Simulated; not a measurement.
## The substitutional impurity B_Al in Al2O3 (R-3c) at charge 0

One charge state (0) of a substitutional impurity in Al2O3 (R-3c), run in a cell of 80 host atoms with 1 Al taken out and 1 B put in.

Program: an electronic-structure code. Level of theory: plane-wave PAW DFT, PBEsol; relaxation and single points of a defect supercell. Results are calculated unless marked as measured.

### 1. The starting structure

The cell holds 80 atoms: 31 Al, 1 B and 48 O. Cell: a = 10.278 Å, b = 10.278 Å, c = 10.278 Å, α = 55.3°, β = 55.3°, γ = 55.3°. It derives from Al2O3 (space group R-3c). Nearest the centre at fractional (0.426, 0.426, 0.426): B2 at 0.00 Å, O49 at 1.86 Å, O20 at 1.86 Å, O26 at 1.86 Å, O47 at 1.97 Å, O25 at 1.97 Å, O18 at 1.97 Å, Al1 at 2.66 Å.

Coordinates:

```xyz
80
Lattice="4.7733 2.7559 8.6752 -4.7733 2.7559 8.6752 0.0000 -5.5117 8.6752" Properties=species:S:1:pos:R:3 pbc="T T T"
Al    0.0000    0.0000    8.4317
B     0.0000    0.0000   11.0876
Al    0.0000    0.0000    1.9253
Al    0.0000    0.0000    4.5811
O     0.9268   -1.3779    5.4220
O     1.6567    0.1137    7.5908
O    -1.6567   -0.1137    5.4220
O     0.7299    1.4916    5.4220
O    -0.7299   -1.4916    7.5908
O    -0.9268    1.3779    7.5908
Al    0.0000   -2.7559   12.7694
Al    0.0000   -2.7559   15.4252
Al    0.0000   -2.7559    6.2629
Al    0.0000   -2.7559    8.9188
O     0.9268   -4.1338    9.7597
O     1.6567   -2.6422   11.9285
O    -1.6567   -2.8696    9.7597
O     0.7299   -1.2642    9.7597
O    -0.7299   -4.2475   11.9285
O    -0.9268   -1.3779   11.9285
Al   -2.3867    1.3779   12.7694
Al   -2.3867    1.3779   15.4252
Al   -2.3867    1.3779    6.2629
Al   -2.3867    1.3779    8.9188
O    -1.4598    0.0000    9.7597
O    -0.7299    1.4916   11.9285
O    -4.0434    1.2642    9.7597
O    -1.6567    2.8696    9.7597
O    -3.1166   -0.1137   11.9285
O    -3.3135    2.7559   11.9285
Al   -2.3867   -1.3779   17.1070
Al   -2.3867   -1.3779   19.7628
Al   -2.3867   -1.3779   10.6005
Al   -2.3867   -1.3779   13.2564
O    -1.4598   -2.7559   14.0973
O    -0.7299   -1.2642   16.2661
O    -4.0434   -1.4916   14.0973
O    -1.6567    0.1137   14.0973
O    -3.1166   -2.8696   16.2661
O    -3.3135    0.0000   16.2661
Al    2.3867    1.3779   12.7694
Al    2.3867    1.3779   15.4252
Al    2.3867    1.3779    6.2629
Al    2.3867    1.3779    8.9188
O     3.3135    0.0000    9.7597
O     4.0434    1.4916   11.9285
O     0.7299    1.2642    9.7597
O     3.1166    2.8696    9.7597
O     1.6567   -0.1137   11.9285
O     1.4598    2.7559   11.9285
Al    2.3867   -1.3779   17.1070
Al    2.3867   -1.3779   19.7628
Al    2.3867   -1.3779   10.6005
Al    2.3867   -1.3779   13.2564
O     3.3135   -2.7559   14.0973
O     4.0434   -1.2642   16.2661
O     0.7299   -1.4916   14.0973
O     3.1166    0.1137   14.0973
O     1.6567   -2.8696   16.2661
O     1.4598    0.0000   16.2661
Al    0.0000    2.7559   17.1070
Al    0.0000    2.7559   19.7628
Al    0.0000    2.7559   10.6005
Al    0.0000    2.7559   13.2564
O     0.9268    1.3779   14.0973
O     1.6567    2.8696   16.2661
O    -1.6567    2.6422   14.0973
O     0.7299    4.2475   14.0973
O    -0.7299    1.2642   16.2661
O    -0.9268    4.1338   16.2661
Al    0.0000    0.0000   21.4446
Al    0.0000    0.0000   24.1004
Al    0.0000    0.0000   14.9382
Al    0.0000    0.0000   17.5940
O     0.9268   -1.3779   18.4349
O     1.6567    0.1137   20.6037
O    -1.6567   -0.1137   18.4349
O     0.7299    1.4916   18.4349
O    -0.7299   -1.4916   20.6037
O    -0.9268    1.3779   20.6037
```

Screening for the image-charge correction: ε∞ = (3.29, 3.29, 3.26), ε0 = (9.66, 9.66, 11.75), from a response run on this crystal (DFPT, PBEsol) at that run's own cell.

The cell's shortest repeat is 9.5 Å.

### 2. Relaxing the atoms, PBEsol

Random displacements of about 0.05 Å break the site symmetry at the start, so that the relaxation can reach a distorted minimum if there is one. Forces are taken at one point at (¼, ¼, ¼).

Contents of q0.relax/input.yaml:

```yaml
crystal:
  lattice:
    - [2.38665266, 1.37793456, 4.33762254]
    - [-2.38665266, 1.37793456, 4.33762254]
    - [0.0, -2.75586912, 4.33762254]
  atoms:
    - { symbol: Al, position: [0.6479532, 0.6479532, 0.6479532] }
    - { symbol: Al, position: [0.8520468, 0.8520468, 0.8520468] }
    - { symbol: Al, position: [0.1479532, 0.1479532, 0.1479532] }
    - { symbol: Al, position: [0.3520468, 0.3520468, 0.3520468] }
    - { symbol: O, position: [0.44416831, 0.05583169, 0.75] }
    - { symbol: O, position: [0.94416831, 0.25, 0.55583169] }
    - { symbol: O, position: [0.05583169, 0.75, 0.44416831] }
    - { symbol: O, position: [0.75, 0.44416831, 0.05583169] }
    - { symbol: O, position: [0.25, 0.55583169, 0.94416831] }
    - { symbol: O, position: [0.55583169, 0.94416831, 0.25] }
  supercell: [2, 2, 2]
  defects: [{ substitution: { at: 1, symbol: B } }]
basis:
  ecutwfc: 420
  xc_grid: 2
hamiltonian:
  xc: pbesol
  pseudopotentials: { kind: paw, paw: { folder: soft_1 }, xc_functional: pbe }
kpoints:
  mp_grid: { grid: [1, 1, 1], shift: [0.25, 0.25, 0.25] }
scf:
  occupations: { method: fixed }
  max_iter: 60
output:
  forces: true
  charged_corrections: { epsilon: [3.29, 3.29, 3.26], static_epsilon: [9.66, 9.66, 11.75] }
relax:
  f_tol: 0.02
  max_steps: 80
  random_displacement: { amplitude: 0.05, seed: 3157 }
checkpoint:
  write: "../q0.relax.run"
  compress: false
  write_wavefunctions: true
  write_every: 100000
```

On the command line:

```
dft run input.yaml --threads 4 --pin off --max-ram 7536MiB --backend cpu --events-out ev --progress --plain --runs-dir out
```

Numbers of over 12 decimals in the logs are rounded to 6 here.

Log:

```text
[... repeated set-up lines and file paths are left out, and long positions are rounded to six places ...]
Engine: dft, aarch64-unknown-linux-gnu
Pseudopotentials: kind: paw
Pseudopotential: Al, paw, valence charge 3, recommended cutoff 420 eV (normal), soft_1/Al.paw
Pseudopotential: B, paw, valence charge 3, recommended cutoff 420 eV (normal), soft_1/B.paw
Pseudopotential: O, paw, valence charge 6, recommended cutoff 420 eV (normal), soft_1/O.paw
Functional definition: PBEsol
  exchange = pbesol_x
  correlation = pbesol_c
Crystal: 80 atoms, lattice volume = 684.717 Å³
Basis set: ecut = 420 eV, 13355 PW (Γ), exchange–correlation on 144×144×144 points (8 copies of the dense FFT grid, shifted against one another)
Bands: 272, of which v1, the nominal top of the filled ones, is band 192 counted from 1 (191 counted from 0)
Symmetry: 1 space group operations
k-points: 1
Non-local potential: Al, projectors of the file, l = 0: 2, l = 1: 2, l = 2: 1
Non-local potential: B, projectors of the file, l = 0: 2, l = 1: 2, l = 2: 1
Non-local potential: O, projectors of the file, l = 0: 2, l = 1: 2, l = 2: 1
PAW form: soft (Blöchl's): semilocal exchange-correlation on the pseudo side does not see the compensation charge
PAW frozen core: Al, regenerated for the run's functional, and the local potential with it (the file was generated under x = pbe(κ = 0.804, μ = 0.219515), c = pbe(β = 0.066725))
PAW frozen core: B, regenerated for the run's functional, and the local potential with it (the file was generated under x = pbe(κ = 0.804, μ = 0.219515), c = pbe(β = 0.066725))
PAW frozen core: O, regenerated for the run's functional, and the local potential with it (the file was generated under x = pbe(κ = 0.804, μ = 0.219515), c = pbe(β = 0.066725))
PAW one-centre angular grid: Al, 110 points (default); XC on 64 Gauss nodes
PAW one-centre angular grid: B, 110 points (default); XC on 64 Gauss nodes
PAW one-centre angular grid: O, 110 points (default); XC on 64 Gauss nodes
Initial density: superposition of atomic densities (chi_scale 0.1, normalization cell, long waves kept (reshape's long-wave potential 0.08 eV rms))
Initial wavefunctions: pseudopotential atomic-orbital guess
Functional: x = pbesol(κ = 0.804, μ = 0.123457), c = pbesol(β = 0.046)
SCF iter   1: F=—  HF=-43477.624612 eV  |F-HF|=—  |Δ(HF+E_count)|=         —  Δρ=1.18e-1  dr2=9.26e1  ethr=3.10e-3  ⟨swp⟩=5.0  Hψ=816  notcnv=0  defer=78
preconditioner: auto → Resta (q_TF=auto, 2.478 Å⁻¹)  ε∞=3.3  [insulator: Δε(μ)=6.403 eV  Ē_g=18.190 eV  n_scr=174 (ndim 8)  ℏωp=27.8 eV  f_vac=0.000  ε∞_Penn≈3.3]
SCF iter   2: F=—  HF=-43452.836877 eV  |F-HF|=—  |Δ(HF+E_count)|=    2.48e1  Δρ=4.19e-2  dr2=5.98e0  ethr=3.10e-3  ⟨swp⟩=3.0  Hψ=480  notcnv=0  defer=78
SCF iter   3: F=—  HF=-43451.556459 eV  |F-HF|=—  |Δ(HF+E_count)|=    1.28e0  Δρ=2.07e-2  dr2=1.67e0  ethr=1.56e-3  ⟨swp⟩=2.0  Hψ=200  notcnv=0  defer=78
SCF iter   4: F=—  HF=-43451.279462 eV  |F-HF|=—  |Δ(HF+E_count)|=   2.77e-1  Δρ=2.07e-3  dr2=1.81e-2  ethr=4.34e-4  ⟨swp⟩=3.0  Hψ=390  notcnv=0  defer=78
SCF iter   5: F=—  HF=-43451.283193 eV  |F-HF|=—  |Δ(HF+E_count)|=   3.73e-3  Δρ=1.03e-3  dr2=4.96e-3  ethr=4.72e-6  ⟨swp⟩=3.0  Hψ=383  notcnv=0  defer=78
SCF iter   6: F=—  HF=-43451.284146 eV  |F-HF|=—  |Δ(HF+E_count)|=   9.54e-4  Δρ=2.40e-4  dr2=3.78e-4  ethr=1.29e-6  ⟨swp⟩=2.0  Hψ=427  notcnv=0  defer=78
SCF iter   7: F=—  HF=-43451.284402 eV  |F-HF|=—  |Δ(HF+E_count)|=   2.55e-4  Δρ=1.08e-4  dr2=6.86e-5  ethr=9.84e-8  ⟨swp⟩=2.0  Hψ=343  notcnv=0  defer=78
SCF iter   8: F=—  HF=-43451.284417 eV  |F-HF|=—  |Δ(HF+E_count)|=   1.57e-5  Δρ=4.44e-5  dr2=1.12e-5  ethr=1.79e-8  ⟨swp⟩=2.0  Hψ=364  notcnv=0  defer=78
SCF iter   9: F=-43451.284417 eV  HF=-43451.284418 eV  |F-HF|=1.33e-7  |Δ(HF+E_count)|=   1.84e-7  Δρ=1.03e-5  dr2=6.21e-7  ethr=2.60e-9  ⟨swp⟩=4.0  Hψ=670  notcnv=0
SCF 1 converged in 9 iterations: F = -43451.284417 eV  dr2 = 6.21e-7
  greatest PAW one-centre occupation: 0.857 electrons in one spin orbital (limit 2), on the O atom at site 17 (counted from 0), in its partial waves of l = 0
relax step   1: F+E_penalty+E_count = -43451.28441748 eV  Δ(F+E_penalty+E_count) = +0.000e0 eV  max|allowed force component| = 2.161e0 eV/Å  Δτ_max = 0.0000 Å  (9 SCF iters, dr2 threshold 1.00e-5 eV, accepted)
[... the SCF cycles and remarks between the steps are left out from here to the last step ...]
relax step   2: F+E_penalty+E_count = -43452.85098296 eV  Δ(F+E_penalty+E_count) = -1.567e0 eV  max|allowed force component| = 1.174e0 eV/Å  Δτ_max = 0.0734 Å  (6 SCF iters, dr2 threshold 1.00e-4 eV, accepted)
relax step   3: F+E_penalty+E_count = -43454.01385643 eV  Δ(F+E_penalty+E_count) = -1.163e0 eV  max|allowed force component| = 1.462e0 eV/Å  Δτ_max = 0.2000 Å  (6 SCF iters, dr2 threshold 8.62e-5 eV, accepted)
relax step   4: F+E_penalty+E_count = -43454.70531002 eV  Δ(F+E_penalty+E_count) = -6.915e-1 eV  max|allowed force component| = 1.547e0 eV/Å  Δτ_max = 0.2000 Å  (6 SCF iters, dr2 threshold 1.00e-4 eV, accepted)
relax step   5: F+E_penalty+E_count = -43455.31302515 eV  Δ(F+E_penalty+E_count) = -6.077e-1 eV  max|allowed force component| = 1.014e0 eV/Å  Δτ_max = 0.1951 Å  (6 SCF iters, dr2 threshold 1.00e-4 eV, accepted)
relax step   6: F+E_penalty+E_count = -43455.60822329 eV  Δ(F+E_penalty+E_count) = -2.952e-1 eV  max|allowed force component| = 1.721e-1 eV/Å  Δτ_max = 0.2000 Å  (5 SCF iters, dr2 threshold 1.00e-4 eV, accepted)
relax step   7: F+E_penalty+E_count = -43455.62201889 eV  Δ(F+E_penalty+E_count) = -1.380e-2 eV  max|allowed force component| = 1.344e-1 eV/Å  Δτ_max = 0.0254 Å  (5 SCF iters, dr2 threshold 1.85e-6 eV, accepted)
relax step   8: F+E_penalty+E_count = -43455.62556489 eV  Δ(F+E_penalty+E_count) = -3.546e-3 eV  max|allowed force component| = 1.509e-2 eV/Å  Δτ_max = 0.0119 Å  (5 SCF iters, dr2 threshold 1.13e-6 eV, accepted)
iter 1 solved again at ethr=4.18e-11 eV; its pass at ethr=3.10e-3 eV (dr2=1.60e-7 eV) is discarded
SCF iter   1: F=—  HF=-43455.625557 eV  |F-HF|=—  |Δ(HF+E_count)|=         —  Δρ=5.25e-6  dr2=1.60e-7  ethr=4.18e-11  ⟨swp⟩=1.0  Hψ=618  notcnv=0  defer=74
SCF iter   2: F=-43455.625565 eV  HF=-43455.625565 eV  |F-HF|=3.73e-9  |Δ(HF+E_count)|=   8.44e-6  Δρ=2.32e-6  dr2=3.73e-8  ethr=2.60e-11  ⟨swp⟩=2.0  Hψ=810  notcnv=0
SCF 9 converged in 2 iterations: F = -43455.625565 eV  dr2 = 3.73e-8
relax step   9: F+E_penalty+E_count = -43455.62556495 eV  Δ(F+E_penalty+E_count) = -5.444e-8 eV  max|allowed force component| = 1.508e-2 eV/Å  Δτ_max = 0.0000 Å  (2 SCF iters, accepted)
NSCF: frozen V_eff on 1 k-points
the band table was solved once a step of the walk had ended and its energy, with any forces and stress, was formed, with the checks that follow a solve (1384 applications of the Hamiltonian). They found nothing against the state; [...]
SCF converged after 2 iterations
Free energy (F): -43455.625565 eV
Harris-Foulkes:  -43455.625565 eV  (|F-HF|=3.73e-9)
Internal energy: -43455.625565 eV  (E = F + TS)
E sigma→0 (E₀):  -43455.625565 eV
Fermi energy:    7.916673 eV
--- Per-component energies (eV) ---
  E_band       = 407.045157
  E_kinetic    = 9105.108788
  E_local      = -15797.891686  (includes V_loc(G=0)·N_el)
  E_nonlocal   = 2826.418062
  E_hartree    = 5956.929069
  E_xc         = -4669.109301
  E_vxc        = -5415.545910  (∫ρ·V_xc dr)
  E_paw        = -21797.191161  (= ΣΔE_a)
  E_vpaw       = -2224.940895  (= ΣTr[D̂ρ^β])
  E_aug_tail   = 0.038051  (compensation charges beyond the density's cutoff)
  E_ewald      = -19082.229229
  E_core_change = 2.301842  (= ΣΔE_core)
  E_smearing   = -0.000000  (= −TS)
  E_closure    = -0.000000  (closes the sum)
  Σ components = -43455.625565   (vs F -43455.625565, Δ=0.00e0)
--- Forces (eV/Å), atoms counted from 1 ---
  atom   1  Al    -0.00020771     0.00029518     0.00736896
  atom   2  B      0.00221925     0.00101815    -0.00205433
  [... 15 atoms left out ...]
  atom  18  O     -0.00297701    -0.00618793    -0.00914634
  [... 1 atom left out ...]
  atom  20  O      0.00909063     0.00917643    -0.00295721
  [... 4 atoms left out ...]
  atom  25  O     -0.00447575     0.00536095    -0.00909340
  atom  26  O      0.00433667    -0.01507962    -0.00214202
  [... 20 atoms left out ...]
  atom  47  O      0.00775477     0.00018411    -0.00934346
  [... 1 atom left out ...]
  atom  49  O     -0.01446768     0.00355027    -0.00281894
  [... 3 atoms left out ...]
  atom  53  Al     0.00180281     0.00209286     0.00220368
  [... 9 atoms left out ...]
  atom  63  Al    -0.00213486    -0.00006587     0.00117893
  [... 17 atoms left out ...]
  max |Σ_I F_I| component: 2.27e-5 eV/Å
--- Band table (eV) ---
  k-point 0: bands = ["-12.0464", "-11.3979", "-10.9953", "-10.9176", [... 264 left out ...] "20.3415", "20.3894", "20.4786", "20.5399"]
--- Relaxed structure (9 steps of the walk, 9 accepted, 0 SCFs on fresh bases) ---
  F+E_penalty+E_count = -43455.62556495 eV   max|allowed force component| = 1.508e-2 eV/Å
  atoms:
    - { symbol: Al, position: [0.329848, 0.330660, 0.329666] }
    - { symbol: B, position: [0.456613, 0.457450, 0.456432] }
    [... 15 atoms left out ...]
    - { symbol: O, position: [0.370558, 0.209247, 0.531384] }
    [... 1 atom left out ...]
    - { symbol: O, position: [0.307451, 0.467848, 0.603767] }
    [... 4 atoms left out ...]
    - { symbol: O, position: [0.208437, 0.532376, 0.370381] }
    - { symbol: O, position: [0.467024, 0.604778, 0.307249] }
    [... 20 atoms left out ...]
    - { symbol: O, position: [0.531562, 0.371382, 0.208246] }
    [... 1 atom left out ...]
    - { symbol: O, position: [0.603949, 0.308270, 0.466841] }
    [... 3 atoms left out ...]
    - { symbol: Al, position: [0.561394, 0.081273, 0.572317] }
    [... 9 atoms left out ...]
    - { symbol: Al, position: [0.572497, 0.562219, 0.080282] }
    [... 17 atoms left out ...]
```

Run time: 69 s. Hardware: 4 threads of Arm Neoverse V1, shared host; peak memory 1.4 GiB; 4.3 min of CPU time.

Relaxation path:

| step | energy less that of the first step (eV) | largest force component (eV/Å) |
| --- | --- | --- |
| 1 | 0.0000 | 2.1610 |
| 2 | -1.5666 | 1.1745 |
| 3 | -2.7294 | 1.4616 |
| 4 | -3.4209 | 1.5467 |
| 5 | -4.0286 | 1.0144 |
| 6 | -4.3238 | 0.1721 |
| 7 | -4.3376 | 0.1344 |
| 8 | -4.3411 | 0.0151 |
| 9 | -4.3411 | 0.0151 |

The atoms that moved most (Å, from the sites as typed, ahead of the random displacement, the mean shift of all atoms taken out):

| atom | dx | dy | dz | length |
| --- | --- | --- | --- | --- |
| B2 | 0.000 | 0.000 | 0.799 | 0.799 |
| O49 | -0.241 | 0.051 | 0.033 | 0.249 |
| O20 | 0.165 | 0.183 | 0.033 | 0.249 |
| O26 | 0.076 | -0.235 | 0.033 | 0.249 |
| Al1 | 0.000 | 0.000 | 0.156 | 0.156 |
| O18 | 0.044 | -0.070 | -0.122 | 0.148 |
| O47 | 0.039 | 0.073 | -0.122 | 0.148 |
| O25 | -0.083 | -0.003 | -0.122 | 0.148 |

The largest force component ends at 0.0151 eV/Å, within the tolerance of 0.02 eV/Å. The energy fell by 4.34 eV, counted from the randomly displaced start.

Neighbours of B2 at the end:

| atom | distance (Å) |
| --- | --- |
| O20 | 1.419 |
| O26 | 1.419 |
| O49 | 1.419 |
| O25 | 2.727 |
| O47 | 2.728 |
| O18 | 2.728 |
| O38 | 2.777 |
| O57 | 2.777 |
| O65 | 2.777 |

Among the atoms that came to bonding distance: O20–B2 1.42 Å (from 1.86); O26–B2 1.42 Å (from 1.86); O49–B2 1.42 Å (from 1.86).

(Continued in part 2 of 2.)

[Logs are printed without paths, hosts, clocks, repeated set-up lines and the standing remarks that a program may print on its own settings, such as how far it seeks lower states.]

[Hosts, paths, dates, database ids (printed as entryN), source tags and the programs' standing remarks are cut or masked in the printed files.]

[A defect's name tells the site on which it was built; relaxed atoms can leave that site.]

[For some hosts the program warned that the k-mesh of the response run may be too coarse for force constants and the static dielectric constant; such warnings are not shown here.]
